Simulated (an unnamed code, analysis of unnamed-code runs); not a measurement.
# MgIn2S4 (Fd-3m), nudged elastic band: V_S hop (3.6 Å) (q = +2), part 2 of 2

How high is the barrier when S changes place in MgIn2S4 (Fd-3m)? The case: V_S hop (3.6 Å), charge +2, in a cell of 112 host atoms with 1 S taken out.

unnamed code; plane-wave PAW DFT, PBEsol; nudged elastic band between two relaxed defect structures at fixed charge in a uniform background.

So far: The structure; Relaxation of the start point, charge +2; Relaxation of the end point, charge +2.

## Step 4: Nudged elastic band, charge +2

3 movable images are laid between the ends on a pair-potential path, which keeps atoms from colliding in the first guess. Each image feels the true force across the path and a spring force along it. The highest image is set to climb to the top of the path.

This step: plane-wave PAW DFT, PBEsol; nudged elastic band between two relaxed defect structures at fixed charge in a uniform background.

qp2_c112k1s.neb/input.yaml

```yaml
crystal:
  lattice:
    - [0.0, 10.75817517, 10.75817517]
    - [10.75817517, 0.0, 10.75817517]
    - [10.75817517, 10.75817517, 0.0]
  atoms:
    - { symbol: Mg, position: [0.24465188, 0.2447104, 0.24471833] }
    - { symbol: Mg, position: [0.33164616, 0.33172377, 0.33171761] }
    - { symbol: In, position: [0.06180036, 0.06186458, 0.06196317] }
    - { symbol: In, position: [0.06066817, 0.06072154, 0.31160226] }
    - { symbol: In, position: [0.06064673, 0.31158565, 0.0606778] }
    - { symbol: In, position: [0.31152893, 0.06070511, 0.06067333] }
    - { symbol: S, position: [0.17643316, 0.4410963, 0.44109048] }
    - { symbol: S, position: [0.18072433, 0.18079156, 0.18074774] }
    - { symbol: S, position: [0.44175572, 0.18976297, 0.18977669] }
    - { symbol: S, position: [0.44100705, 0.44111785, 0.1765107] }
    - { symbol: S, position: [0.18970623, 0.44183614, 0.18979031] }
    - { symbol: S, position: [0.18968657, 0.18973453, 0.44182739] }
    - { symbol: S, position: [0.44105035, 0.17648839, 0.4410563] }
    - { symbol: Mg, position: [0.2509072, 0.25096446, 0.74773541] }
    - { symbol: Mg, position: [0.37460568, 0.37463599, 0.87472216] }
    - { symbol: In, position: [0.06411416, 0.06411682, 0.5602768] }
    - { symbol: In, position: [0.06330515, 0.06336432, 0.81200866] }
    - { symbol: In, position: [0.06207168, 0.31533966, 0.56174563] }
    - { symbol: In, position: [0.31526907, 0.06218328, 0.56174832] }
    - { symbol: S, position: [0.17613188, 0.44022563, 0.94229946] }
    - { symbol: S, position: [0.1848143, 0.18490715, 0.68208816] }
    - { symbol: S, position: [0.45112969, 0.18743365, 0.68124104] }
    - { symbol: S, position: [0.44104902, 0.44117146, 0.67088701] }
    - { symbol: S, position: [0.44175883, 0.44176359, 0.93842683] }
    - { symbol: S, position: [0.18737128, 0.45120409, 0.68124809] }
    - { symbol: S, position: [0.18334818, 0.18341261, 0.94646625] }
    - { symbol: S, position: [0.44018461, 0.17616525, 0.94226642] }
    - { symbol: Mg, position: [0.25091011, 0.74771784, 0.25098642] }
    - { symbol: Mg, position: [0.37460642, 0.87472546, 0.37462756] }
    - { symbol: In, position: [0.06407578, 0.56022058, 0.06422471] }
    - { symbol: In, position: [0.06211225, 0.56182528, 0.31533579] }
    - { symbol: In, position: [0.06326929, 0.81198112, 0.06333804] }
    - { symbol: In, position: [0.31529987, 0.56178435, 0.06210316] }
    - { symbol: S, position: [0.17615037, 0.94224916, 0.44022792] }
    - { symbol: S, position: [0.1848669, 0.68209472, 0.18486359] }
    - { symbol: S, position: [0.45112245, 0.68124324, 0.18746485] }
    - { symbol: S, position: [0.44016655, 0.94230855, 0.17615865] }
    - { symbol: S, position: [0.44170818, 0.93843118, 0.44180413] }
    - { symbol: S, position: [0.18337718, 0.94644903, 0.18344672] }
    - { symbol: S, position: [0.18734646, 0.68122601, 0.45119872] }
    - { symbol: S, position: [0.44106438, 0.67090063, 0.4411281] }
    - { symbol: Mg, position: [0.25114174, 0.75386716, 0.75387206] }
    - { symbol: Mg, position: [0.37419259, 0.87491692, 0.87489884] }
    - { symbol: In, position: [0.06101062, 0.56434172, 0.56441116] }
    - { symbol: In, position: [0.06036013, 0.56287847, 0.81559903] }
    - { symbol: In, position: [0.06030049, 0.81560599, 0.56279509] }
    - { symbol: In, position: [0.29987437, 0.57693989, 0.57687283] }
    - { symbol: S, position: [0.17652019, 0.94070461, 0.94076439] }
    - { symbol: S, position: [0.17682038, 0.69184989, 0.69175284] }
    - { symbol: S, position: [0.44865968, 0.68383802, 0.68381079] }
    - { symbol: S, position: [0.4426158, 0.94175127, 0.67682535] }
    - { symbol: S, position: [0.44170257, 0.94027328, 0.94033164] }
    - { symbol: S, position: [0.18469849, 0.9516648, 0.68116961] }
    - { symbol: S, position: [0.18468673, 0.68113828, 0.95165504] }
    - { symbol: S, position: [0.44263714, 0.67685729, 0.94166394] }
    - { symbol: Mg, position: [0.74766543, 0.25099691, 0.25098151] }
    - { symbol: Mg, position: [0.87464384, 0.374664, 0.37463696] }
    - { symbol: In, position: [0.56015579, 0.06421311, 0.06416381] }
    - { symbol: In, position: [0.56174546, 0.06210673, 0.31533747] }
    - { symbol: In, position: [0.561739, 0.31534003, 0.06218799] }
    - { symbol: In, position: [0.81191901, 0.0633546, 0.06332565] }
    - { symbol: S, position: [0.67083883, 0.44112815, 0.4411455] }
    - { symbol: S, position: [0.68206183, 0.18489577, 0.18491641] }
    - { symbol: S, position: [0.94639238, 0.18343691, 0.18344806] }
    - { symbol: S, position: [0.94220772, 0.44021184, 0.17618497] }
    - { symbol: S, position: [0.93837457, 0.4418094, 0.44174866] }
    - { symbol: S, position: [0.68115738, 0.45120398, 0.1874289] }
    - { symbol: S, position: [0.68116797, 0.1874864, 0.45117579] }
    - { symbol: S, position: [0.94222366, 0.17621246, 0.44022825] }
    - { symbol: Mg, position: [0.75379611, 0.25121137, 0.75385355] }
    - { symbol: Mg, position: [0.87483765, 0.37425957, 0.87490621] }
    - { symbol: In, position: [0.56432537, 0.06112995, 0.56432743] }
    - { symbol: In, position: [0.56281918, 0.06035467, 0.81558603] }
    - { symbol: In, position: [0.57682335, 0.29996182, 0.57692788] }
    - { symbol: In, position: [0.81552386, 0.06045574, 0.56279331] }
    - { symbol: S, position: [0.67678142, 0.44270742, 0.94172018] }
    - { symbol: S, position: [0.69175738, 0.17687582, 0.69178222] }
    - { symbol: S, position: [0.9516029, 0.18473304, 0.68116384] }
    - { symbol: S, position: [0.94161927, 0.44268323, 0.67683815] }
    - { symbol: S, position: [0.94026256, 0.44175956, 0.94027004] }
    - { symbol: S, position: [0.68377718, 0.44871973, 0.68378816] }
    - { symbol: S, position: [0.68107671, 0.18478728, 0.95163251] }
    - { symbol: S, position: [0.94065569, 0.17659254, 0.94073811] }
    - { symbol: Mg, position: [0.7537761, 0.75384278, 0.25124421] }
    - { symbol: Mg, position: [0.87481269, 0.87490945, 0.37427541] }
    - { symbol: In, position: [0.56426251, 0.56443423, 0.0610827] }
    - { symbol: In, position: [0.57687901, 0.5768761, 0.29995645] }
    - { symbol: In, position: [0.56278644, 0.815584, 0.060457] }
    - { symbol: In, position: [0.81552244, 0.56283716, 0.06038362] }
    - { symbol: S, position: [0.67677166, 0.94171766, 0.44269087] }
    - { symbol: S, position: [0.6917417, 0.69178529, 0.17690413] }
    - { symbol: S, position: [0.95156861, 0.68115984, 0.18477952] }
    - { symbol: S, position: [0.9406425, 0.94069601, 0.17660406] }
    - { symbol: S, position: [0.94023017, 0.94033942, 0.44170892] }
    - { symbol: S, position: [0.68111022, 0.95161921, 0.18473141] }
    - { symbol: S, position: [0.68371808, 0.6838607, 0.44873359] }
    - { symbol: S, position: [0.94165454, 0.67685913, 0.44269772] }
    - { symbol: Mg, position: [0.75013807, 0.75025122, 0.75021263] }
    - { symbol: Mg, position: [0.87550993, 0.87559512, 0.87561078] }
    - { symbol: In, position: [0.56334294, 0.563452, 0.56339608] }
    - { symbol: In, position: [0.56286333, 0.56284056, 0.81304475] }
    - { symbol: In, position: [0.56279504, 0.8130807, 0.56290495] }
    - { symbol: In, position: [0.81297935, 0.56292382, 0.56282531] }
    - { symbol: S, position: [0.6764237, 0.94249009, 0.94250028] }
    - { symbol: S, position: [0.68395681, 0.68403173, 0.6840215] }
    - { symbol: S, position: [0.94933504, 0.68489855, 0.68490567] }
    - { symbol: S, position: [0.94237815, 0.94245842, 0.67651213] }
    - { symbol: S, position: [0.94150288, 0.9415679, 0.94155065] }
    - { symbol: S, position: [0.68486485, 0.9494235, 0.68485863] }
    - { symbol: S, position: [0.68482168, 0.68493443, 0.94938687] }
    - { symbol: S, position: [0.94240142, 0.67651424, 0.94249158] }
total_charge: 2
basis:
  ecutwfc: 420
  xc_grid: 2
hamiltonian:
  xc: pbesol
kpoints:
  mp_grid: { grid: [1, 1, 1], shift: [0.25, 0.25, 0.25] }
scf:
  occupations: { method: fixed }
  max_iter: 100
output:
  forces: true
neb:
  images: 3
  f_tol: 0.04
  climbing: true
  initial_path: idpp
  max_iterations: 45
  order_check: false
  final_atoms:
    - { symbol: Mg, position: [0.26609819, 0.24501639, 0.24502276] }
    - { symbol: Mg, position: [0.37663013, 0.37478755, 0.37478721] }
[... 20 atom lines left out ...]
    - { symbol: S, position: [0.44690277, 0.44118848, 0.67149411] }
[... 12 atom lines left out ...]
    - { symbol: S, position: [0.43998383, 0.69165331, 0.17649267] }
[... 4 atom lines left out ...]
    - { symbol: S, position: [0.44690524, 0.67148974, 0.44118455] }
[... 5 atom lines left out ...]
    - { symbol: In, position: [0.30984102, 0.5636811, 0.56368021] }
[... 8 atom lines left out ...]
    - { symbol: Mg, position: [0.75061516, 0.25112937, 0.25113319] }
    - { symbol: Mg, position: [1.00647661, 0.3312163, 0.33120551] }
[... 4 atom lines left out ...]
    - { symbol: S, position: [0.44766506, 0.44117615, 0.44117672] }
[... 4 atom lines left out ...]
    - { symbol: S, position: [0.68037798, 0.45134095, 0.18759941] }
    - { symbol: S, position: [0.6803724, 0.18760733, 0.45134632] }
[... 5 atom lines left out ...]
    - { symbol: In, position: [0.54630398, 0.29989638, 0.57749982] }
[... 12 atom lines left out ...]
    - { symbol: In, position: [0.54631093, 0.57749052, 0.29989217] }
[... 12 atom lines left out ...]
    - { symbol: In, position: [0.54625281, 0.57703615, 0.57703422] }
[... 10 atom lines left out ...]
    - { symbol: S, position: [0.9391318, 0.67670694, 0.94190865] }
```

Started as:

```
$ dft run input.yaml --threads 32 --pin off --max-ram 84787MiB --backend cuda --events-out ev --progress --plain --runs-dir out --max-vram 78GiB
```

Elapsed: 33 s, on 1 × NVIDIA GB200 with 32 threads of Arm Neoverse V2, shared host; peak memory 3.9 GiB.

The path, image by image:

```csv
image,path (Å),energy (eV),"S62: x, y, z (Å)"
0,0.000,0.0000,"9.492, 11.963, 11.963"
1,1.386,0.8217,"8.979, 11.539, 11.539"
2,2.773,1.5185,"8.501, 10.753, 10.754"
3,4.151,0.8083,"8.971, 9.971, 9.971"
4,5.529,-0.0031,"9.493, 9.562, 9.562"
```

Numbers from this step:

```
free energy      : -263258.2934 eV
barrier forward  : 1.518 eV
barrier backward : 1.522 eV
end less start   : -0.003117 eV
hop length       : 3.395 Å
```

Track of the atom that was set to move:

```csv
image,x (Å),y (Å),z (Å),nearest neighbour,distance (Å)
0,9.492,11.96,11.96,Mg,2.532
1,8.979,11.54,11.54,In,2.453
2,8.501,10.75,10.75,In,2.401
3,8.971,9.971,9.971,In,2.456
4,9.493,9.562,9.562,Mg,2.532
```

The band met its tolerance of 0.04 eV/Å after 11 iterations, with image 2 on top (the start counts as 0). S62, which moves farthest between the ends, has 1 Mg at 2.53 Å and 3 In at 2.57 to 2.64 Å nearest at the start and 2 In at 2.40 Å at the top.

## Step 5: Single point at the top of the path, PBEsol

A single point at the top of the band gives the levels near the gap and the populations there.

This step: plane-wave PAW DFT, PBEsol; single point of a defect supercell on a structure of the PBEsol path.

qp2_c112k1s.top.probe/input.yaml

```yaml
crystal:
  lattice:
    - [0.0, 10.75817517, 10.75817517]
    - [10.75817517, 0.0, 10.75817517]
    - [10.75817517, 10.75817517, 0.0]
  atoms:
    - { symbol: Mg, position: [0.25189502, 0.24835669, 0.24837274] }
    - { symbol: Mg, position: [0.36038812, 0.35450943, 0.35450469] }
[... 19 atom lines left out ...]
    - { symbol: S, position: [0.44579347, 0.17803337, 0.68945935] }
    - { symbol: S, position: [0.44292401, 0.44185434, 0.67269567] }
[... 12 atom lines left out ...]
    - { symbol: S, position: [0.44571358, 0.68947277, 0.17801927] }
[... 4 atom lines left out ...]
    - { symbol: S, position: [0.44294524, 0.67267914, 0.44182718] }
[... 5 atom lines left out ...]
    - { symbol: In, position: [0.30454766, 0.57409182, 0.57409847] }
[... 8 atom lines left out ...]
    - { symbol: Mg, position: [0.73737486, 0.26283917, 0.26284241] }
[... 5 atom lines left out ...]
    - { symbol: S, position: [0.60442439, 0.39514809, 0.39505626] }
[... 4 atom lines left out ...]
    - { symbol: S, position: [0.69259561, 0.45838115, 0.15679195] }
    - { symbol: S, position: [0.69258766, 0.15679909, 0.45838945] }
[... 5 atom lines left out ...]
    - { symbol: In, position: [0.56140482, 0.29341055, 0.58393992] }
[... 12 atom lines left out ...]
    - { symbol: In, position: [0.56138568, 0.58407578, 0.29331169] }
[... 12 atom lines left out ...]
    - { symbol: In, position: [0.54725732, 0.57424676, 0.57425187] }
[... 10 atom lines left out ...]
    - { symbol: S, position: [0.9429841, 0.67835429, 0.9389478] }
total_charge: 2
basis:
  ecutwfc: 420
  xc_grid: 2
hamiltonian:
  xc: pbesol
kpoints:
  mp_grid: { grid: [1, 1, 1], shift: [0.25, 0.25, 0.25] }
scf:
  occupations: { method: fixed }
  max_iter: 100
output:
  forces: true
  eigenvalues: true
  eigenstates: { localisation: true }
  populations: true
  write_density: true
  write_potential: true
  volumetric_format: npy
  elf: true
checkpoint:
  write: "../qp2_c112k1s.top.probe.run"
  compress: false
  write_wavefunctions: false
  write_every: 100000
```

Wall time 4.1 s (1 × NVIDIA GB200 with 32 threads); peak memory 2.3 GiB.

Numbers from this step:

| Item | Value |
| --- | --- |
| free energy | -263258.2934 eV |

States next to the filling edge at the first k-point, on the run's own zero (eigenstates.tsv). The participation number counts the atoms that a state is spread over, of 111; bands count from 0.

```csv
spin,band,energy (eV),occupation,participation,largest share on,share
both,470,5.741,2.00,35.9,S8,0.07
both,471,5.775,2.00,16.1,S48,0.11
both,472,5.779,2.00,28.6,S62,0.09
both,473,5.784,2.00,28.4,S63,0.07
both,474,5.798,2.00,18.0,S63,0.13
both,475,6.027,2.00,8.6,S67,0.22
both,476,7.653,0.00,70.9,In100,0.04
both,477,7.694,0.00,87.7,In47,0.03
both,478,7.827,0.00,76.9,In73,0.03
both,479,7.893,0.00,89.0,S62,0.02
both,480,8.338,0.00,19.6,In100,0.12
```

Under PBEsol at one point at (¼, ¼, ¼), the highest filled state is spread over 9 of 111 atoms, and the lowest empty one, 1.63 eV above it, is spread over 71 of 111 atoms.

Valence electrons by atom (Löwdin), nearest atoms first, with the excess over far atoms of the same element, which can also hold differences between inequivalent host sites (the log counts sites from 0):

```csv
atom,distance from the centre (Å),electrons,excess
S62,0.99,6.412,-0.104
In74,2.21,12.537,0.010
In87,2.21,12.537,0.010
S41,3.05,6.448,-0.068
S23,3.05,6.448,-0.068
In47,3.40,12.490,-0.038
In100,3.41,12.490,-0.037
S68,3.68,6.490,-0.025
```

The distance between the highest filled and the lowest empty level goes from 1.70 eV at the start to 1.63 eV at the top.

## Step 6: Outcome

```
barrier forward                         : 1.52 eV
barrier backward                        : 1.52 eV
end less start                          : 0.00 eV
hop length                              : 3.39 Å
band iterations, as the log counts them : 11
```

**Reading.** The top of the band lies 1.52 eV above the start and 1.52 eV above the end, which are alike in energy and neighbours. With an assumed prefactor of 1e13 per second it gives one hop a second along this one path at about 590 K; whether such hops link up through the crystal wasn't checked. The order of the top as a saddle was not checked for all atoms, so a bent path could be lower. No image-charge correction is applied; it largely cancels along a path if the charge stays localised alike. Limits: one k-point off the zone centre stands for the whole zone; spin–orbit coupling, which can matter with heavy atoms, is left out.

[Logs are printed without paths, hosts, clocks, repeated set-up lines and the standing remarks that a program may print on its own settings, such as how far it seeks lower states.]

[Hosts, paths, dates, database ids (printed as entryN), source tags and the programs' standing remarks are cut or masked in the printed files.]
